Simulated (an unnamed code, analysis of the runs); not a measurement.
# A homologous series of junctions, from (CH2)3 chain with amine ends, between Au (111) faces with adatoms, part 4 of 4

Wanted: G and thermopower along the series, and a fit against length.

The experiment to be reproduced. Break junctions of alkanediamines with 2 to 8 carbons on gold gave a decay constant of 0.91 ± 0.03 per methylene group (Venkataraman et al., Nano Lett. (2006), arXiv:cond-mat/0603281).

unnamed code; DFT PBE, plane waves, PAW; relaxation of a junction, electrodes held but for their tips (the session's first sound run).

So far, transmission at the energy nearest the Fermi level, one spin: step 3 (the open system, 89 atoms, molecule alkane C3, amine ends …) 0.00697; step 6 (95 atoms, molecule alkane C5, amine ends, units 5) 8.1e-5.

## (8) Relaxing the junction, 101 atoms, molecule alkane C7, amine ends, units 7

This step: DFT PBE, plane waves, PAW; relaxation of a junction, electrodes held but for their tips (unnamed code).

System of this step: (CH2)7 chain with amine ends, between Au (111) faces with adatoms. The cell holds 101 atoms: 74 Au, 2 N, 7 C and 18 H. Its edges and angles: a = 8.825 Å, b = 8.825 Å, c = 34.162 Å, α = 90.0°, β = 90.0°, γ = 60.0°. Electrodes: Au (111) 3x3 face with an adatom; the apex atoms were set 12.882 Å apart; the free molecule is NCCCCCCCN. Regions: lower lead, 37 atoms (37 Au); bridge, 27 atoms (2 N, 7 C and 18 H); upper lead, 37 atoms (37 Au). The structure is stacked along c, and the current runs across the ab planes.

The bridge and the electrodes' tips relax, while 72 atoms stay at the lead's spacing, so that the ends still repeat as a lead.

Contents of input.yaml:

```yaml
crystal:
  lattice:
    - [8.8246926292, 0.0, 0.0]
    - [4.4123463146, 7.6424079975, 0.0]
    - [0.0, 0.0, 34.1619196004]
  atoms:
    - { symbol: Au, position: [0.722222222, 0.722222222, 0.0] }
    - { symbol: Au, position: [0.722222222, 0.055555556, 0.0] }
    - { symbol: Au, position: [0.722222222, 0.388888889, 0.0] }
    - { symbol: Au, position: [0.055555556, 0.722222222, 0.0] }
    - { symbol: Au, position: [0.055555556, 0.055555556, 0.0] }
    - { symbol: Au, position: [0.055555556, 0.388888889, 0.0] }
    - { symbol: Au, position: [0.388888889, 0.722222222, 0.0] }
    - { symbol: Au, position: [0.388888889, 0.055555556, 0.0] }
    - { symbol: Au, position: [0.388888889, 0.388888889, 0.0] }
    - { symbol: Au, position: [0.833333333, 0.833333333, 0.070305684] }
    - { symbol: Au, position: [0.833333333, 0.166666667, 0.070305684] }
    - { symbol: Au, position: [0.833333333, 0.5, 0.070305684] }
    - { symbol: Au, position: [0.166666667, 0.833333333, 0.070305684] }
    - { symbol: Au, position: [0.166666667, 0.166666667, 0.070305684] }
    - { symbol: Au, position: [0.166666667, 0.5, 0.070305684] }
    - { symbol: Au, position: [0.5, 0.833333333, 0.070305684] }
    - { symbol: Au, position: [0.5, 0.166666667, 0.070305684] }
    - { symbol: Au, position: [0.5, 0.5, 0.070305684] }
    - { symbol: Au, position: [0.944444444, 0.944444444, 0.140611368] }
    - { symbol: Au, position: [0.944444444, 0.277777778, 0.140611368] }
    - { symbol: Au, position: [0.944444444, 0.611111111, 0.140611368] }
    - { symbol: Au, position: [0.277777778, 0.944444444, 0.140611368] }
    - { symbol: Au, position: [0.277777778, 0.277777778, 0.140611368] }
    - { symbol: Au, position: [0.277777778, 0.611111111, 0.140611368] }
    - { symbol: Au, position: [0.611111111, 0.944444444, 0.140611368] }
    - { symbol: Au, position: [0.611111111, 0.277777778, 0.140611368] }
    - { symbol: Au, position: [0.611111111, 0.611111111, 0.140611368] }
    - { symbol: Au, position: [0.055555556, 0.055555556, 0.210917052] }
    - { symbol: Au, position: [0.055555556, 0.388888889, 0.210917052] }
    - { symbol: Au, position: [0.055555556, 0.722222222, 0.210917052] }
[... 7 lines left out ...]
    - { symbol: "N", position: [0.367919406, 0.439042441, 0.323780881] }
    - { symbol: C, position: [0.416609693, 0.483490653, 0.36104509] }
    - { symbol: C, position: [0.329972069, 0.444417641, 0.395294849] }
    - { symbol: C, position: [0.38083953, 0.4909361, 0.434426869] }
    - { symbol: C, position: [0.294430519, 0.451956066, 0.468788368] }
    - { symbol: C, position: [0.345215423, 0.498621854, 0.507924557] }
    - { symbol: C, position: [0.258673999, 0.459233063, 0.542259676] }
    - { symbol: C, position: [0.294075973, 0.515830379, 0.581965312] }
    - { symbol: "N", position: [0.477924258, 0.418917841, 0.593285043] }
    - { symbol: H, position: [0.235226756, 0.507274559, 0.320758554] }
    - { symbol: H, position: [0.402508696, 0.310177237, 0.323790394] }
    - { symbol: H, position: [0.559253528, 0.408721352, 0.364041824] }
    - { symbol: H, position: [0.377669304, 0.622411957, 0.3607787] }
    - { symbol: H, position: [0.368881264, 0.30527037, 0.395215991] }
    - { symbol: H, position: [0.187219093, 0.519027234, 0.391950876] }
    - { symbol: H, position: [0.523491067, 0.416352494, 0.437848059] }
    - { symbol: H, position: [0.341810866, 0.630054998, 0.434595258] }
    - { symbol: H, position: [0.151793657, 0.526472645, 0.465338998] }
    - { symbol: H, position: [0.333533622, 0.3128187, 0.468644425] }
    - { symbol: H, position: [0.487901557, 0.42427942, 0.511040519] }
    - { symbol: H, position: [0.305653704, 0.637860858, 0.508100193] }
    - { symbol: H, position: [0.116619702, 0.527797247, 0.537644986] }
    - { symbol: H, position: [0.302390134, 0.31895439, 0.542859107] }
    - { symbol: H, position: [0.217554979, 0.495447975, 0.60445533] }
    - { symbol: H, position: [0.249825454, 0.656022896, 0.581682723] }
    - { symbol: H, position: [0.522572055, 0.287938588, 0.591676153] }
    - { symbol: H, position: [0.551164065, 0.443220134, 0.573972808] }
[... 29 lines left out ...]
    - { symbol: Au, position: [0.611111111, 0.944444444, 0.929694316] }
    - { symbol: Au, position: [0.611111111, 0.277777778, 0.929694316] }
    - { symbol: Au, position: [0.944444444, 0.611111111, 0.929694316] }
    - { symbol: Au, position: [0.944444444, 0.944444444, 0.929694316] }
    - { symbol: Au, position: [0.944444444, 0.277777778, 0.929694316] }
    - { symbol: Au, position: [0.277777778, 0.611111111, 0.929694316] }
    - { symbol: Au, position: [0.277777778, 0.944444444, 0.929694316] }
    - { symbol: Au, position: [0.277777778, 0.277777778, 0.929694316] }
kpoints:
  mp_grid: { grid: [2, 2, 1] }
scf:
  occupations: { method: fermi_dirac, width: 0.1 }
hamiltonian:
  xc: pbe
relax:
  constraints:
    - { sites: [0, 1, 2, 3, 4, 5, 6, 7, 8, 9, 10, 11, 12, 13, 14, 15, 16, 17, 18, 19, 20, 21, 22, 23, 24, 25, 26, 27, 28, 29, 30, 31, 32, 33, 34, 35, 65, 66, 67, 68, 69, 70, 71, 72, 73, 74, 75, 76, 77, 78, 79, 80, 81, 82, 83, 84, 85, 86, 87, 88, 89, 90, 91, 92, 93, 94, 95, 96, 97, 98, 99, 100] }
  f_tol: 0.05
  max_steps: 35
```

Started as:

```bash
$ dft run input.yaml --threads 16 --pin off --max-ram 61440MiB --backend cuda --events-out ev --progress --plain --runs-dir out --max-vram 78GiB
```

Numbers of over 12 decimals in the logs are rounded to 6 here.

The program printed:

```text
[...]
Crystal: 101 atoms, lattice volume = 2303.945 Å³
Basis set: ecut = 420 eV, 44929 PW (Γ), exchange–correlation on 120×120×480 points (8 copies of the dense FFT grid, shifted against one another)
Bands: 878, of which v1, the nominal top of the filled ones, is band 731 counted from 1 (730 counted from 0)
Symmetry: 1 space group operations
[...]
k-points: 4
[...]
- { symbol: Au, position: [0.277778, 0.944444, 0.718777265] }
    - { symbol: Au, position: [0.611111111, 0.277778, 0.718777265] }
    - { symbol: Au, position: [0.611111111, 0.611111, 0.718777265] }
    - { symbol: Au, position: [0.611111111, 0.944444, 0.718777265] }
    - { symbol: Au, position: [0.944444, 0.277778, 0.718777265] }
[...]
- { symbol: Au, position: [0.944444, 0.277778, 0.929694316] }
    - { symbol: Au, position: [0.277777778, 0.611111, 0.929694316] }
    - { symbol: Au, position: [0.277778, 0.944444, 0.929694316] }
    - { symbol: Au, position: [0.277777778, 0.277778, 0.929694316] }
[key lines of the parts left out:]
SCF converged after 7 iterations
```

Run time: 35 s. Hardware: 1 × NVIDIA GB200 with 16 threads of Arm Neoverse V2, shared host; peak memory 1.9 GiB; 1.8 min of CPU time.

Step by step:

| step | energy less that of the first step (eV) | largest force component (eV/Å) |
| --- | --- | --- |
| 1 | 0.0000 | 1.0480 |
| 2 | -0.1724 | 0.8715 |
| 3 | -0.2536 | 0.1932 |
| 4 | -0.2798 | 0.1356 |
| 5 | -0.2898 | 0.0718 |
| 6 | -0.2934 | 0.0571 |
| 7 | -0.2952 | 0.0346 |
| 8 | -0.2965 | 0.0318 |
| 9 | -0.2983 | 0.0716 |
| 10 | -0.2995 | 0.1021 |
| 11 | -0.3011 | 0.1232 |
| 12 | -0.3025 | 0.1476 |
| 13 | -0.3036 | 0.1138 |
| 14 | -0.3052 | 0.0729 |
| 15 | -0.3059 | 0.0673 |
| 16 | -0.3073 | 0.0618 |
| 17 | -0.3082 | 0.0420 |
| 18 | -0.3082 | 0.0421 |
| 19 | -0.3094 | 0.0360 |

The atoms that moved most (Å):

| atom | dx | dy | dz | length |
| --- | --- | --- | --- | --- |
| H47 | 0.465 | 0.932 | -0.086 | 1.045 |
| H52 | 0.143 | 1.001 | 0.016 | 1.011 |
| H51 | -0.344 | 0.883 | 0.052 | 0.949 |
| H55 | -0.088 | 0.885 | 0.097 | 0.895 |
| H56 | -0.388 | 0.795 | 0.066 | 0.887 |
| H48 | -0.174 | 0.816 | 0.021 | 0.835 |
| H59 | -0.188 | 0.740 | 0.209 | 0.791 |
| C40 | -0.055 | 0.770 | 0.098 | 0.778 |

The largest force component on a free atom ends at 0.036 eV/Å, under the limit of 0.05. The apex atoms end 13.03 Å apart, and their nearest bridge atoms lie at 2.25 Å (Au–N) and 2.24 Å (Au–N).

## (9) Transmission, 101 atoms, molecule alkane C7, amine ends, units 7

This step: DFT PBE, plane waves, PAW; transmission of a junction between electrodes (unnamed code).

The transmission is computed for this geometry in the same way.

Contents of input.yaml:

```yaml
crystal:
  lattice:
    - [8.8246926292, 0.0, 0.0]
    - [4.4123463146, 7.6424079975, 0.0]
    - [0.0, 0.0, 34.1619196004]
  atoms:
    - { symbol: Au, position: [0.722222222, 0.722222222, 0.0] }
    - { symbol: Au, position: [0.722222222, 0.055555556, 0.0] }
    - { symbol: Au, position: [0.722222222, 0.388888889, 0.0] }
    - { symbol: Au, position: [0.055555556, 0.722222222, 0.0] }
    - { symbol: Au, position: [0.055555556, 0.055555556, 0.0] }
    - { symbol: Au, position: [0.055555556, 0.388888889, 0.0] }
    - { symbol: Au, position: [0.388888889, 0.722222222, 0.0] }
    - { symbol: Au, position: [0.388888889, 0.055555556, 0.0] }
    - { symbol: Au, position: [0.388888889, 0.388888889, 0.0] }
    - { symbol: Au, position: [0.833333333, 0.833333333, 0.070305684] }
    - { symbol: Au, position: [0.833333333, 0.166666667, 0.070305684] }
    - { symbol: Au, position: [0.833333333, 0.5, 0.070305684] }
    - { symbol: Au, position: [0.166666667, 0.833333333, 0.070305684] }
    - { symbol: Au, position: [0.166666667, 0.166666667, 0.070305684] }
    - { symbol: Au, position: [0.166666667, 0.5, 0.070305684] }
    - { symbol: Au, position: [0.5, 0.833333333, 0.070305684] }
    - { symbol: Au, position: [0.5, 0.166666667, 0.070305684] }
    - { symbol: Au, position: [0.5, 0.5, 0.070305684] }
    - { symbol: Au, position: [0.944444444, 0.944444444, 0.140611368] }
    - { symbol: Au, position: [0.944444444, 0.277777778, 0.140611368] }
    - { symbol: Au, position: [0.944444444, 0.611111111, 0.140611368] }
    - { symbol: Au, position: [0.277777778, 0.944444444, 0.140611368] }
    - { symbol: Au, position: [0.277777778, 0.277777778, 0.140611368] }
    - { symbol: Au, position: [0.277777778, 0.611111111, 0.140611368] }
    - { symbol: Au, position: [0.611111111, 0.944444444, 0.140611368] }
    - { symbol: Au, position: [0.611111111, 0.277777778, 0.140611368] }
    - { symbol: Au, position: [0.611111111, 0.611111111, 0.140611368] }
    - { symbol: Au, position: [0.055555556, 0.055555556, 0.210917052] }
    - { symbol: Au, position: [0.055555556, 0.388888889, 0.210917052] }
    - { symbol: Au, position: [0.055555556, 0.722222222, 0.210917052] }
[... 7 lines left out ...]
    - { symbol: "N", position: [0.3448317822, 0.5243163212, 0.3261019286] }
    - { symbol: C, position: [0.3944267621, 0.5456033729, 0.3661654198] }
    - { symbol: C, position: [0.2733649147, 0.5451660074, 0.3981577749] }
    - { symbol: C, position: [0.3298778928, 0.5674497015, 0.4390923954] }
    - { symbol: C, position: [0.2243586024, 0.5477501842, 0.4722537023] }
    - { symbol: C, position: [0.2820237976, 0.573179894, 0.5127799142] }
    - { symbol: C, position: [0.1897058519, 0.5392485875, 0.5467571451] }
    - { symbol: C, position: [0.2419064106, 0.5726583498, 0.5871680479] }
    - { symbol: "N", position: [0.4291615324, 0.4551406295, 0.5972178953] }
    - { symbol: H, position: [0.2269623482, 0.629233702, 0.3182320318] }
    - { symbol: H, position: [0.3294245737, 0.4169643985, 0.3244098812] }
    - { symbol: H, position: [0.5290938035, 0.4390736162, 0.37127835] }
    - { symbol: H, position: [0.3981780298, 0.668247457, 0.3667393154] }
    - { symbol: H, position: [0.2721633195, 0.4208166032, 0.3967259483] }
    - { symbol: H, position: [0.1379827982, 0.6500102282, 0.3924226702] }
    - { symbol: H, position: [0.4696132503, 0.4702525431, 0.4432678043] }
    - { symbol: H, position: [0.3202100048, 0.6967829209, 0.4411935579] }
    - { symbol: H, position: [0.0839205332, 0.642264363, 0.4681886716] }
    - { symbol: H, position: [0.237580037, 0.4167785502, 0.4705738337] }
    - { symbol: H, position: [0.4249656251, 0.4854449347, 0.5151317928] }
    - { symbol: H, position: [0.259765443, 0.7075722561, 0.5151497051] }
    - { symbol: H, position: [0.0469440601, 0.6245993851, 0.5437636544] }
    - { symbol: H, position: [0.2145663239, 0.4037261655, 0.5452667099] }
    - { symbol: H, position: [0.1644550212, 0.5569820205, 0.6103041924] }
    - { symbol: H, position: [0.2163949251, 0.7077704304, 0.5892687905] }
    - { symbol: H, position: [0.4560662023, 0.3282338884, 0.5989988659] }
    - { symbol: H, position: [0.508898897, 0.4592745888, 0.5760633421] }
[... 29 lines left out ...]
    - { symbol: Au, position: [0.611111111, 0.944444444, 0.929694316] }
    - { symbol: Au, position: [0.611111111, 0.277777778, 0.929694316] }
    - { symbol: Au, position: [0.944444444, 0.611111111, 0.929694316] }
    - { symbol: Au, position: [0.944444444, 0.944444444, 0.929694316] }
    - { symbol: Au, position: [0.944444444, 0.277777778, 0.929694316] }
    - { symbol: Au, position: [0.277777778, 0.611111111, 0.929694316] }
    - { symbol: Au, position: [0.277777778, 0.944444444, 0.929694316] }
    - { symbol: Au, position: [0.277777778, 0.277777778, 0.929694316] }
kpoints:
  mp_grid: { grid: [4, 4, 1] }
scf:
  occupations: { method: fermi_dirac, width: 0.1 }
hamiltonian:
  xc: pbe
output:
  transmission: { leads: [[92, 0]], e_range: [-0.7, 0.7], de: 0.035, kmesh: [4, 4] }
  dos: { projected: true, e_range: [-5, 4] }
  write_potential: true
  write_density: true
  volumetric_format: npy
```

The program printed:

```text
[...]
Crystal: 101 atoms, lattice volume = 2303.945 Å³
Basis set: ecut = 420 eV, 44929 PW (Γ)
Bands: 878, of which v1, the nominal top of the filled ones, is band 731 counted from 1 (730 counted from 0)
Symmetry: 1 space group operations
[...]
k-points: 10 of 16 (time reversal used)
[...]
transmission: 468 of 520 steps passed
[...]
SCF converged after 9 iterations
[...]
--- Transmission ---
  basis      : 595 plane waves across, 52 finite elements along
  points     : 10, standing for a mesh of 4 x 4
  on the GPU : 10 of these points
[...]
filled         : 0.5 meV over the level at which it is neutral
    channels       : 7.687500e0 a spin
[...]
junction   : crystal 0 to crystal 0, -0.50 to 31.26 Å
    transmission   : 9.065064e-6 a spin
[...]
resistance     : 9.5331e2 Ω µm² beyond half of each lead's own
```

It took 4.6 min on 1 × NVIDIA GB200 with 16 threads; peak memory 19 GiB; 31 min of CPU time.

The transmission, one spin by energy, zero at the Fermi level:

energy (eV), transmission, one spin and a bar from the least value:
```
   -0.700    0.00001 ############
   -0.630    0.00001 #############
   -0.560    0.00001 #############
   -0.490    0.00001 #########
   -0.420    0.00001 ########
   -0.350    0.00001 #######
   -0.315    0.00001 #######
   -0.245    0.00001 #######
   -0.175    0.00001 #######
   -0.105    0.00001 ########
   -0.035    0.00001 #########
    0.000    0.00001 ##########
    0.035    0.00001 ###########
    0.105    0.00001 #############
    0.175    0.00001 ###################
    0.210    0.00001 ##############################
    0.245    0.00001 ########################
    0.315    0.00001 ####
    0.350    0.00001 #
    0.420    0.00001 
    0.490    0.00001 
    0.560    0.00001 ##
    0.630    0.00001 ####
    0.700    0.00001 ######
```

The conductance is 9.1e-6 G₀. The conductance is 0.11 times that of the last run that gave one. This chain holds gauche bonds, so it is not the stretched conformer. The lead's Hamiltonian steps by 24.9 meV, which the program lets pass, though it counts in the error estimate. The largest term of the program's error estimate is over 1000 %, from band edges of the leads and from resonances.

## (10) Side by side

Times are for 1 × NVIDIA GB200 with 16 threads of Arm Neoverse V2, shared host. The runs compared:

| no. | molecule | units | transmission at the energy nearest the Fermi level, one spin | step of the lead's Hamiltonian (meV) | conductance of the junction (S/m²) | conductance of the junction (G₀) | added resistance times area (Ω um²) | time | memory (GiB) |
| --- | --- | --- | --- | --- | --- | --- | --- | --- | --- |
| 1 | alkane C3, amine ends | 3 | 0.006971 | 24.7 | 8.06e11 | 0.007013 | 1.240 | 4.1 min | 16 |
| 2 | alkane C5, amine ends | 5 | 8.09e-5 | 22.6 | 9.36e9 | 8.15e-5 | 106.8 | 4.5 min | 19 |
| 3 | alkane C7, amine ends | 7 | 9.07e-6 | 24.9 | 1.05e9 | 9.13e-6 | 953.3 | 4.6 min | 19 |

The runs together. Transmission against energy, zero at the Fermi level:

| energy (eV) | alkane C3, amine ends, 3 | alkane C5, amine ends, 5 | alkane C7, amine ends, 7 |
| --- | --- | --- | --- |
| -0.700 | 0.00794 | 9.4e-5 | 9.6e-6 |
| -0.665 | 0.00826 | 9.4e-5 | 9.7e-6 |
| -0.630 | 0.00878 | 9.3e-5 | 9.7e-6 |
| -0.595 | 0.00970 | 9.3e-5 | 9.7e-6 |
| -0.560 | 0.0111 | 9.3e-5 | 9.7e-6 |
| -0.525 | 0.0124 | 9.0e-5 | 9.3e-6 |
| -0.490 | 0.0123 | 8.5e-5 | 8.9e-6 |
| -0.420 | 0.00878 | 7.7e-5 | 8.6e-6 |
| -0.385 | 0.00773 | 7.6e-5 | 8.5e-6 |
| -0.350 | 0.00723 | 7.4e-5 | 8.5e-6 |
| -0.315 | 0.00702 | 7.3e-5 | 8.5e-6 |
| -0.280 | 0.00694 | 7.4e-5 | 8.4e-6 |
| -0.245 | 0.00689 | 7.4e-5 | 8.4e-6 |
| -0.210 | 0.00684 | 7.4e-5 | 8.5e-6 |
| -0.175 | 0.00684 | 7.4e-5 | 8.5e-6 |
| -0.140 | 0.00683 | 7.6e-5 | 8.6e-6 |
| -0.105 | 0.00681 | 7.6e-5 | 8.7e-6 |
| -0.070 | 0.00686 | 7.8e-5 | 8.8e-6 |
| -0.035 | 0.00688 | 7.9e-5 | 8.9e-6 |
| 0.000 | 0.00697 | 8.1e-5 | 9.1e-6 |
| 0.035 | 0.00708 | 8.3e-5 | 9.3e-6 |
| 0.070 | 0.00739 | 8.9e-5 | 9.5e-6 |
| 0.105 | 0.00759 | 9.0e-5 | 9.8e-6 |
| 0.140 | 0.00816 | 9.6e-5 | 1.0e-5 |
| 0.175 | 0.00920 | 1.1e-4 | 1.1e-5 |
| 0.210 | 0.0152 | 1.4e-4 | 1.3e-5 |
| 0.245 | 0.0103 | 1.2e-4 | 1.2e-5 |
| 0.280 | 0.00554 | 8.5e-5 | 9.2e-6 |
| 0.315 | 0.00402 | 7.2e-5 | 7.8e-6 |
| 0.350 | 0.00350 | 6.7e-5 | 7.3e-6 |
| 0.385 | 0.00326 | 6.6e-5 | 7.1e-6 |
| 0.420 | 0.00313 | 6.6e-5 | 7.0e-6 |
| 0.490 | 0.00300 | 6.9e-5 | 7.1e-6 |
| 0.525 | 0.00299 | 7.1e-5 | 7.3e-6 |
| 0.560 | 0.00294 | 7.3e-5 | 7.4e-6 |
| 0.595 | 0.00293 | 7.6e-5 | 7.6e-6 |
| 0.630 | 0.00293 | 7.9e-5 | 7.8e-6 |
| 0.665 | 0.00294 | 8.2e-5 | 8.1e-6 |
| 0.700 | 0.00292 | 8.5e-5 | 8.3e-6 |

## (11) Landauer integrals, 101 atoms

This step: Landauer integrals over the computed T(E), interpolated linearly between its energies (analysis of the runs above).

T(E) held rigid; rough near sharp steps of T(E). Conductance at 300 K against shift of the leads' level:

| shift of the leads' level (eV) | conductance at 300 K (G₀) |
| --- | --- |
| -0.350 | 8.5e-6 |
| -0.300 | 8.5e-6 |
| -0.250 | 8.5e-6 |
| -0.200 | 8.5e-6 |
| -0.150 | 8.6e-6 |
| -0.100 | 8.7e-6 |
| -0.050 | 8.9e-6 |
| 0.000 | 9.1e-6 |
| 0.050 | 9.4e-6 |
| 0.100 | 9.9e-6 |
| 0.150 | 1.1e-5 |
| 0.200 | 1.2e-5 |
| 0.250 | 1.1e-5 |
| 0.300 | 8.9e-6 |
| 0.350 | 7.7e-6 |

The thermopower is -4.46 μV/K. The Lorenz ratio is 1.01, where the Wiedemann-Franz law gives 1. These values rest on a semilocal level alignment and on the mesh across the current. Moving the level by up to 0.1 eV either way gives -9.2 to -2.4 μV/K.

## (12) Outcome

| Item | Value |
| --- | --- |
| conductance, (CH2)3 chain with amine ends | 0.00701 G₀ (one error term of 63 %, so a rough value at best) |
| thermopower, (CH2)3 chain with amine ends | -4.31 μV/K (rough, as the conductance is) |
| conductance, (CH2)5 chain with amine ends | 8.1e-5 G₀ (one error term of 429 %, so a rough value at best) |
| thermopower, (CH2)5 chain with amine ends | -6.64 μV/K (rough, as the conductance is) |
| conductance, (CH2)7 chain with amine ends | 9.1e-6 G₀ (one error term of 2733 %, so a rough value at best) |
| thermopower, (CH2)7 chain with amine ends | -4.46 μV/K (rough, as the conductance is) |
| decay constant a repeat unit, measured | 0.91 ± 0.03 (Venkataraman et al., Nano Lett. (2006), arXiv:cond-mat/0603281) |

In words: Semilocal functionals put a molecule's frontier levels too near the Fermi level, so conductances off resonance usually come out too high. The mesh of 4 × 4 points across the current is coarse: where the lead's channel count steps, T(E) can show bumps that belong to the mesh. Transport is coherent and elastic here: the atoms are frozen, so scattering by vibrations plays no part. The (CH2)5 chain with amine ends is not all-trans: 1 backbone bond is gauche, so it is another conformer than a stretched chain, and no decay constant is fitted. The (CH2)7 chain with amine ends is not all-trans: 1 backbone bond is gauche, so it is another conformer than a stretched chain, and no decay constant is fitted. The free region is short: held atoms still bear up to 0.6 eV/Å after a relaxation. Spin-orbit coupling is left out, which matters for the bands of heavy atoms. One term of the program's error estimate for a conductance, of a junction or of the perfect wire, exceeds 1000 % in this session.

[Logs are printed without paths, hosts, clocks, repeated set-up lines and the standing remarks that a program may print on its own settings, such as how far it seeks lower states.]

[Hosts, paths, dates, database ids (printed as entryN), source tags and the programs' standing remarks are cut or masked in the printed files.]
